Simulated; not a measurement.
## Charge state +1 of H_S in CaS (Fm-3m)

Wanted: the geometry of H_S at charge +1 in CaS (Fm-3m), and the states that it brings. We take a cell of 32 host atoms with 1 S taken out and 1 H put in.

Method: plane-wave PAW DFT, LDA; relaxation and single points of a defect supercell at fixed charge in a uniform background.

### Step 1. Starting point

The cell holds 32 atoms: 16 Ca, 15 S and 1 H. Its edges and angles: a = 9.637 Å, b = 9.637 Å, c = 9.637 Å, α = 109.5°, β = 109.5°, γ = 109.5°. It derives from CaS (space group Fm-3m). Nearest the centre at fractional (0.500, 0.500, 0.500): H27 at 0.00 Å, Ca7 at 2.78 Å, Ca16 at 2.78 Å, Ca6 at 2.78 Å, Ca15 at 2.78 Å, Ca12 at 2.78 Å, Ca10 at 2.78 Å, S30 at 3.93 Å. The cell carries charge +1.

Screening for the image-charge correction: ε∞ = 5.32, ε0 = 11.01, computed on the host (DFPT, PBEsol, on the LDA cell), and a cell off the functional's own equilibrium shifts the ionic part.

The cell's shortest repeat is 9.6 Å.

### Step 2. Relaxation, LDA

Random displacements of about 0.05 Å break the site symmetry at the start, so that the relaxation can reach a distorted minimum if there is one. Forces are taken at the zone centre alone. The cell holds 1 electron fewer than the neutral one, with a uniform background that keeps it neutral on the whole.

qp1.relax_smeared/input.yaml reads:

```yaml
crystal:
  lattice:
    - [-5.5641246, 5.5641246, 5.5641246]
    - [5.5641246, -5.5641246, 5.5641246]
    - [5.5641246, 5.5641246, -5.5641246]
  atoms:
    - { symbol: Ca, position: [0.0, 0.0, 0.0] }
    - { symbol: Ca, position: [0.0, 0.25, 0.75] }
    - { symbol: Ca, position: [0.0, 0.5, 0.5] }
    - { symbol: Ca, position: [0.0, 0.75, 0.25] }
    - { symbol: Ca, position: [0.25, 0.0, 0.75] }
    - { symbol: Ca, position: [0.25, 0.25, 0.5] }
    - { symbol: Ca, position: [0.25, 0.5, 0.25] }
    - { symbol: Ca, position: [0.25, 0.75, 0.0] }
    - { symbol: Ca, position: [0.5, 0.0, 0.5] }
    - { symbol: Ca, position: [0.5, 0.25, 0.25] }
    - { symbol: Ca, position: [0.5, 0.5, 0.0] }
    - { symbol: Ca, position: [0.5, 0.75, 0.75] }
    - { symbol: Ca, position: [0.75, 0.0, 0.25] }
    - { symbol: Ca, position: [0.75, 0.25, 0.0] }
    - { symbol: Ca, position: [0.75, 0.5, 0.75] }
    - { symbol: Ca, position: [0.75, 0.75, 0.5] }
    - { symbol: S, position: [0.0, 0.0, 0.5] }
    - { symbol: S, position: [0.0, 0.25, 0.25] }
    - { symbol: S, position: [0.0, 0.5, 0.0] }
    - { symbol: S, position: [0.0, 0.75, 0.75] }
    - { symbol: S, position: [0.25, 0.0, 0.25] }
    - { symbol: S, position: [0.25, 0.25, 0.0] }
    - { symbol: S, position: [0.25, 0.5, 0.75] }
    - { symbol: S, position: [0.25, 0.75, 0.5] }
    - { symbol: S, position: [0.5, 0.0, 0.0] }
    - { symbol: S, position: [0.5, 0.25, 0.75] }
    - { symbol: S, position: [0.5, 0.5, 0.5] }
    - { symbol: S, position: [0.5, 0.75, 0.25] }
    - { symbol: S, position: [0.75, 0.0, 0.75] }
    - { symbol: S, position: [0.75, 0.25, 0.5] }
    - { symbol: S, position: [0.75, 0.5, 0.25] }
    - { symbol: S, position: [0.75, 0.75, 0.0] }
  supercell: [1, 1, 1]
  defects: [{ substitution: { at: 26, symbol: H } }]
total_charge: 1
basis:
  ecutwfc: 420
  xc_grid: 2
hamiltonian:
  xc: lda
kpoints:
  mp_grid: { grid: [1, 1, 1] }
scf:
  occupations: { method: fermi_dirac, width: 0.01 }
  max_iter: 100
output:
  forces: true
  charged_corrections: { epsilon: 5.32, static_epsilon: 11.01 }
relax:
  f_tol: 0.01
  max_steps: 80
  random_displacement: { amplitude: 0.05, seed: 7 }
checkpoint:
  write: "../qp1.relax_smeared.run"
  compress: false
  write_wavefunctions: true
  write_every: 100000
```

Launch:

```sh
$ dft run input.yaml --threads 4 --pin off --max-ram 7536MiB --backend cpu --events-out ev --progress --plain --runs-dir out
```

Numbers of over 12 decimals in the logs are rounded to 6 here.

The log of the run:

```text
[... repeated set-up lines and file paths are left out, and long positions are rounded to six places ...]
Engine: dft, x86_64-unknown-linux-gnu
Pseudopotentials: kind: paw
Pseudopotential: Ca, paw, valence charge 10, recommended cutoff 420 eV (normal), Ca.paw
Pseudopotential: S, paw, valence charge 6, recommended cutoff 420 eV (normal), S.paw
Pseudopotential: H, paw, valence charge 1, recommended cutoff 420 eV (normal), H.paw
Functional definition: SPW92
  exchange = slater_x
  correlation = pw_c
Crystal: 32 atoms, lattice volume = 689.050 Å³
Basis set: ecut = 420 eV, 13451 PW (Γ), exchange–correlation on 144×144×144 points (8 copies of the dense FFT grid, shifted against one another)
Bands: 157, of which v1, the nominal top of the filled ones, is band 125 counted from 1 (124 counted from 0)
Symmetry: 1 space group operations
k-points: 1
Non-local potential: Ca, projectors of the file, l = 0: 3, l = 1: 2, l = 2: 2
Non-local potential: S, projectors of the file, l = 0: 2, l = 1: 2, l = 2: 2
Non-local potential: H, projectors of the file, l = 0: 2, l = 1: 1
PAW form: soft (Blöchl's): semilocal exchange-correlation on the pseudo side does not see the compensation charge
PAW frozen core: Ca, regenerated for the run's functional, and the local potential with it (the file was generated under x = pbe(κ = 0.804, μ = 0.219515), c = pbe(β = 0.066725))
PAW frozen core: S, regenerated for the run's functional, and the local potential with it (the file was generated under x = pbe(κ = 0.804, μ = 0.219515), c = pbe(β = 0.066725))
PAW one-centre angular grid: Ca, 110 points (default); XC on 64 Gauss nodes
PAW one-centre angular grid: S, 110 points (default); XC on 64 Gauss nodes
PAW one-centre angular grid: H, 110 points (default); XC on 64 Gauss nodes
Initial density: superposition of atomic densities (neutral atoms scaled as one to the charged cell's electrons: chi_scale 0, normalization atom), corrected by the library's trained network
Initial wavefunctions: pseudopotential atomic-orbital guess
Functional: x = slater, c = lda
SCF iter   1: F=—  HF=-41496.486193 eV  |F-HF|=—  |Δ(HF+E_count)|=         —  Δρ=6.38e-3  dr2=3.28e-1  ethr=1.77e-3  ⟨swp⟩=12.0  Hψ=900  notcnv=0  defer=14
preconditioner: auto → Resta (q_TF=auto, 2.304 Å⁻¹)  ε∞=2.8  [insulator: Δε(μ)=2.021 eV  Ē_g=15.558 eV  σ=0.010 eV  W_gap=1.00  n_scr=140 (ndim 8)  ℏωp=20.9 eV  f_vac=0.000  D(μ)=0.00/eV (n_scr^D=0)  ε∞_Penn≈2.8]
SCF iter   2: F=—  HF=-41496.391462 eV  |F-HF|=—  |Δ(HF+E_count)|=   9.47e-2  Δρ=2.85e-3  dr2=5.19e-2  ethr=1.31e-4  ⟨swp⟩=3.0  Hψ=236  notcnv=0  defer=26
SCF iter   3: F=—  HF=-41496.375215 eV  |F-HF|=—  |Δ(HF+E_count)|=   1.62e-2  Δρ=6.96e-4  dr2=3.61e-3  ethr=2.08e-5  ⟨swp⟩=4.0  Hψ=281  notcnv=0  defer=26
SCF iter   4: F=—  HF=-41496.374581 eV  |F-HF|=—  |Δ(HF+E_count)|=   6.34e-4  Δρ=1.87e-4  dr2=4.67e-4  ethr=1.44e-6  ⟨swp⟩=2.0  Hψ=183  notcnv=0  defer=26
SCF iter   5: F=—  HF=-41496.375571 eV  |F-HF|=—  |Δ(HF+E_count)|=   9.90e-4  Δρ=5.08e-5  dr2=1.85e-5  ethr=1.87e-7  ⟨swp⟩=2.0  Hψ=215  notcnv=0  defer=26
SCF iter   6: F=-41496.375570 eV  HF=-41496.375570 eV  |F-HF|=9.42e-8  |Δ(HF+E_count)|=   2.64e-7  Δρ=1.20e-5  dr2=1.20e-6  ethr=1.00e-9  ⟨swp⟩=4.0  Hψ=520  notcnv=0
SCF 1 converged in 6 iterations: F = -41496.375570 eV  dr2 = 1.20e-6
  greatest PAW one-centre occupation: 0.996 electrons in one spin orbital (limit 2), on the Ca atom at site 9 (counted from 0), in its partial waves of l = 0
relax step   1: F+E_penalty+E_count = -41496.37557033 eV  Δ(F+E_penalty+E_count) = +0.000e0 eV  max|allowed force component| = 6.457e-1 eV/Å  Δτ_max = 0.0000 Å  (6 SCF iters, dr2 threshold 2.50e-6 eV, accepted)
[... the SCF cycles and remarks between the steps are left out from here to the last step ...]
relax step   2: F+E_penalty+E_count = -41496.42126123 eV  Δ(F+E_penalty+E_count) = -4.569e-2 eV  max|allowed force component| = 9.264e-1 eV/Å  Δτ_max = 0.1964 Å  (5 SCF iters, dr2 threshold 2.61e-5 eV, accepted)
relax step   3: F+E_penalty+E_count = -41496.78729043 eV  Δ(F+E_penalty+E_count) = -3.660e-1 eV  max|allowed force component| = 3.862e-2 eV/Å  Δτ_max = 0.1016 Å  (5 SCF iters, dr2 threshold 5.36e-5 eV, accepted)
relax step   4: F+E_penalty+E_count = -41496.78729140 eV  Δ(F+E_penalty+E_count) = -9.697e-7 eV  max|allowed force component| = 3.855e-2 eV/Å  Δτ_max = 0.0000 Å  (3 SCF iters, accepted)
relax step   5: F+E_penalty+E_count = -41496.78936263 eV  Δ(F+E_penalty+E_count) = -2.071e-3 eV  max|allowed force component| = 4.338e-3 eV/Å  Δτ_max = 0.0402 Å  (6 SCF iters, accepted)
SCF iter   1: F=—  HF=-41496.788418 eV  |F-HF|=—  |Δ(HF+E_count)|=         —  Δρ=1.31e-4  dr2=2.59e-4  ethr=1.42e-6  ⟨swp⟩=5.0  Hψ=318  notcnv=0  defer=23
SCF iter   2: F=—  HF=-41496.788335 eV  |F-HF|=—  |Δ(HF+E_count)|=   8.36e-5  Δρ=6.65e-5  dr2=6.28e-5  ethr=1.04e-7  ⟨swp⟩=2.0  Hψ=201  notcnv=0  defer=23
SCF iter   3: F=—  HF=-41496.789389 eV  |F-HF|=—  |Δ(HF+E_count)|=   1.05e-3  Δρ=9.55e-6  dr2=1.13e-6  ethr=2.51e-8  ⟨swp⟩=3.0  Hψ=219  notcnv=0  defer=23
SCF iter   4: F=-41496.789389 eV  HF=-41496.789389 eV  |F-HF|=5.82e-9  |Δ(HF+E_count)|=   2.20e-7  Δρ=2.75e-6  dr2=5.83e-8  ethr=4.00e-11  ⟨swp⟩=5.0  Hψ=565  notcnv=0
SCF 6 converged in 4 iterations: F = -41496.789389 eV  dr2 = 5.83e-8
relax step   6: F+E_penalty+E_count = -41496.78938885 eV  Δ(F+E_penalty+E_count) = -2.622e-5 eV  max|allowed force component| = 3.518e-3 eV/Å  Δτ_max = 0.0117 Å  (4 SCF iters, accepted)
NSCF: frozen V_eff on 1 k-points
the band table was solved once a step of the walk had ended and its energy, with any forces and stress, was formed, with the checks that follow a solve (793 applications of the Hamiltonian). They found nothing against the state; [...]
SCF converged after 4 iterations
Free energy (F): -41496.789389 eV
Harris-Foulkes:  -41496.789389 eV  (|F-HF|=5.82e-9)
Internal energy: -41496.789389 eV  (E = F + TS)
E sigma→0 (E₀):  -41496.789389 eV
Fermi energy:    7.228882 eV
--- Per-component energies (eV) ---
  E_band       = -2062.291799
  E_kinetic    = 6093.867936
  E_local      = -12974.024732  (includes V_loc(G=0)·N_el)
  E_nonlocal   = 1509.116356
  E_hartree    = 4261.394791
  E_xc         = -3638.093248
  E_vxc        = -4076.291054  (∫ρ·V_xc dr)
  E_paw        = -21593.075251  (= ΣΔE_a)
  E_vpaw       = -1137.748570  (= ΣTr[D̂ρ^β])
  E_aug_tail   = -0.001050  (compensation charges beyond the density's cutoff)
  E_ewald      = -15162.802806
  E_core_change = 6.828615  (= ΣΔE_core)
  E_smearing   = -0.000000  (= −TS)
  E_closure    = -0.000000  (closes the sum)
  E_deformation_potential = 15.146516  (in the stress; not in F)
  Σ components = -41496.789389   (vs F -41496.789389, Δ=0.00e0)
--- Forces (eV/Å), atoms counted from 1 ---
  atom   1  Ca     0.00024337     0.00086299     0.00089826
  atom   2  Ca    -0.00029608    -0.00000669     0.00061195
  atom   3  Ca    -0.00062156    -0.00001327    -0.00049627
  atom   4  Ca    -0.00033531     0.00017036     0.00065805
  atom   5  Ca     0.00007882    -0.00006713     0.00079508
  atom   6  Ca    -0.00123212     0.00008079     0.00265025
  atom   7  Ca    -0.00198374     0.00113544    -0.00038676
  atom   8  Ca     0.00085750     0.00009578    -0.00006523
  atom   9  Ca    -0.00019185    -0.00044089     0.00029048
  atom  10  Ca     0.00298581    -0.00009946    -0.00116931
  atom  11  Ca    -0.00048126     0.00016973    -0.00065417
  atom  12  Ca     0.00352024     0.00012714    -0.00066893
  atom  13  Ca     0.00004279     0.00010692     0.00077900
  atom  14  Ca     0.00096550     0.00042845     0.00047674
  atom  15  Ca    -0.00128410     0.00009705    -0.00078405
  atom  16  Ca    -0.00158005     0.00011120     0.00244628
  atom  17  S      0.00034265     0.00006605    -0.00114406
  atom  18  S      0.00033648    -0.00120737    -0.00113913
  atom  19  S      0.00018493    -0.00017649    -0.00028900
  atom  20  S      0.00007288    -0.00058433    -0.00038535
  atom  21  S     -0.00121121    -0.00029754    -0.00196386
  atom  22  S     -0.00013420    -0.00169545    -0.00016436
  atom  23  S     -0.00031511    -0.00021975     0.00060502
  atom  24  S      0.00052983     0.00043727    -0.00020640
  atom  25  S     -0.00138040    -0.00007676    -0.00003062
  atom  26  S      0.00008861     0.00009483    -0.00132095
  atom  27  H      0.00188115     0.00078482     0.00217278
  atom  28  S      0.00069932    -0.00024623    -0.00081684
  atom  29  S     -0.00090355    -0.00019145    -0.00183772
  atom  30  S     -0.00083753     0.00150129     0.00042854
  atom  31  S     -0.00060057     0.00016682     0.00082676
  atom  32  S      0.00061818    -0.00110977    -0.00007913
  max |Σ_I F_I| component: 5.94e-5 eV/Å
--- Charged-cell corrections in eV (Makov–Payne, q = +1.000 e, ε = 11.010) ---
  F (periodic)     = -41496.789389  (uncorrected; the corrections below are reported, never added to it)
  E_corr1          = +0.213854  (monopole, q²α_M/2εL)
  F Makov-Payne    = -41496.575535  (F + E_corr1; no measured alignment; for a localised charge, not one spread in a band: unchecked)
  no potential alignment in this run, which stands beside a crystal: run the host's input off dft write-host-input, and read the two finished runs by dft place-levels (neither reads a slab, a wire or a sheet, whose cell leaves a vacuum)
--- Band table (eV) ---
  k-point 0: bands = ["-32.5064", "-32.5017", "-32.5012", "-32.5009", [... 149 left out ...] "11.6469", "11.6647", "11.7787", "11.7787"]
--- Relaxed structure (6 steps of the walk, 6 accepted, 0 SCFs on fresh bases) ---
  F+E_penalty+E_count = -41496.78938885 eV   max|allowed force component| = 3.518e-3 eV/Å
  atoms:
    - { symbol: Ca, position: [-0.001373, 5.183108804025793e-5, 0.000154] }
    - { symbol: Ca, position: [-0.001387, 0.250021, 0.750132] }
    - { symbol: Ca, position: [-0.001372, 0.500062, 0.500150] }
    - { symbol: Ca, position: [-0.001392, 0.750023, 0.250129] }
    - { symbol: Ca, position: [0.248613, 1.963337411409194e-5, 0.750129] }
    - { symbol: Ca, position: [0.244582, 0.246016, 0.500156] }
    - { symbol: Ca, position: [0.244633, 0.500056, 0.246161] }
    - { symbol: Ca, position: [0.248624, 0.750024, 0.000130] }
    - { symbol: Ca, position: [0.498627, 6.538236151039454e-5, 0.500150] }
    - { symbol: Ca, position: [0.498627, 0.245959, 0.246041] }
    - { symbol: Ca, position: [0.498636, 0.500063, 0.000152] }
    - { symbol: Ca, position: [0.498617, 0.753875, 0.753968] }
    - { symbol: Ca, position: [0.748609, 2.1549435364753844e-5, 0.250125] }
    - { symbol: Ca, position: [0.748602, 0.250007, 0.000120] }
    - { symbol: Ca, position: [0.752616, 0.500054, 0.754128] }
    - { symbol: Ca, position: [0.752529, 0.753973, 0.500161] }
    - { symbol: S, position: [-0.001412, -4.7182029594416974e-6, 0.500126] }
    - { symbol: S, position: [0.002764, 0.252119, 0.252220] }
    - { symbol: S, position: [-0.001378, 0.500031, 0.000130] }
    - { symbol: S, position: [-0.005468, 0.748006, 0.748105] }
    - { symbol: S, position: [0.250714, 0.004199, 0.252223] }
    - { symbol: S, position: [0.250714, 0.252102, 0.004264] }
    - { symbol: S, position: [0.250666, 0.500038, 0.748104] }
    - { symbol: S, position: [0.250682, 0.747990, 0.500116] }
    - { symbol: S, position: [0.498620, -4.033745734541294e-5, 6.251943519347547e-5] }
    - { symbol: S, position: [0.498650, 0.252130, 0.748101] }
    - { symbol: H, position: [0.498404, 0.499907, 0.500053] }
    - { symbol: S, position: [0.498649, 0.748006, 0.252205] }
    - { symbol: S, position: [0.746602, -0.004022, 0.748110] }
    - { symbol: S, position: [0.746549, 0.252108, 0.500119] }
    - { symbol: S, position: [0.746557, 0.500045, 0.252214] }
    - { symbol: S, position: [0.746596, 0.747980, -0.003976] }
```

It took 6.2 s on 4 threads of Intel Xeon 6975P-C (Granite Rapids), shared host; peak memory 0.74 GiB.

Step by step:

| step | energy less that of the first step (eV) | largest force component (eV/Å) |
| --- | --- | --- |
| 1 | 0.0000 | 0.6457 |
| 2 | -0.0457 | 0.9264 |
| 3 | -0.4117 | 0.0386 |
| 4 | -0.4117 | 0.0385 |
| 5 | -0.4138 | 0.0043 |
| 6 | -0.4138 | 0.0035 |

The atoms that moved most (Å, from the sites as typed, ahead of the random displacement, the mean shift of all atoms taken out):

| atom | dx | dy | dz | length |
| --- | --- | --- | --- | --- |
| Ca10 | -0.045 | 0.000 | 0.000 | 0.045 |
| Ca6 | 0.000 | 0.000 | -0.045 | 0.045 |
| Ca7 | 0.000 | -0.044 | 0.000 | 0.044 |
| Ca15 | 0.000 | 0.044 | 0.000 | 0.044 |
| Ca16 | 0.000 | 0.000 | 0.044 | 0.044 |
| Ca12 | 0.043 | 0.000 | 0.000 | 0.043 |
| S21 | 0.023 | 0.000 | 0.023 | 0.033 |
| S18 | 0.000 | 0.023 | 0.023 | 0.033 |

Final coordinates:

```xyz
32
Lattice="-5.5641 5.5641 5.5641 5.5641 -5.5641 5.5641 5.5641 5.5641 -5.5641" Properties=species:S:1:pos:R:3 pbc="T T T"
Ca    0.0088   -0.0071   -0.0082
Ca    5.5727    2.7750   -2.7904
Ca    5.5729   -0.0071   -0.0081
Ca    5.5727   -2.7892    2.7737
Ca    2.7906    5.5570   -2.7904
Ca    2.7909    2.7750   -0.0532
Ca    2.7909   -0.0515    2.7739
Ca    2.7906   -2.7891    5.5559
Ca    0.0088    5.5570   -0.0081
Ca   -0.0369    2.7749    2.7740
Ca    0.0088   -0.0071    5.5560
Ca    5.6155    2.7749    2.7738
Ca   -2.7735    5.5570    2.7737
Ca   -2.7736    2.7749    5.5557
Ca    2.7908    5.6013    2.7739
Ca    2.7910    2.7749    5.5994
S     2.7906    2.7749   -2.7906
S     2.7908    0.0159    0.0148
S     2.7906   -2.7892    2.7738
S     8.3550   -0.0299   -0.0310
S     0.0318    2.7750    0.0150
S     0.0314    0.0160    2.7740
S     5.5501    2.7750    0.0145
S     5.5498    0.0156    2.7740
S    -2.7743    2.7750    2.7738
S     2.7909    5.5342    0.0149
H     2.7907    2.7740    2.7724
S     2.7908    0.0158    5.5332
S    -0.0140    8.3391   -0.0308
S     0.0316    5.5339    2.7739
S     0.0317    2.7750    5.5329
S    -0.0144   -0.0298    8.3381
```

The largest force component ends at 0.0035 eV/Å, within the tolerance of 0.01 eV/Å. The energy fell by 0.41 eV, counted from the randomly displaced start.

Neighbours of H27 at the end:

| atom | distance (Å) |
| --- | --- |
| Ca12 | 2.825 |
| Ca7 | 2.826 |
| Ca6 | 2.826 |
| Ca16 | 2.827 |
| Ca15 | 2.827 |
| Ca10 | 2.828 |
| S18 | 3.900 |
| S21 | 3.901 |
| S23 | 3.901 |
| S22 | 3.901 |
| S24 | 3.901 |
| S26 | 3.902 |
| S30 | 3.903 |
| S28 | 3.903 |
| S32 | 3.903 |
| S31 | 3.903 |

[end of part 1 of 2]

[Logs are printed without paths, hosts, clocks, repeated set-up lines and the standing remarks that a program may print on its own settings, such as how far it seeks lower states.]

[Hosts, paths, dates, database ids (printed as entryN), source tags and the programs' standing remarks are cut or masked in the printed files.]

[A defect's name tells the site on which it was built; relaxed atoms can leave that site.]

[For some hosts the program warned that the k-mesh of the response run may be too coarse for force constants and the static dielectric constant; such warnings are not shown here.]
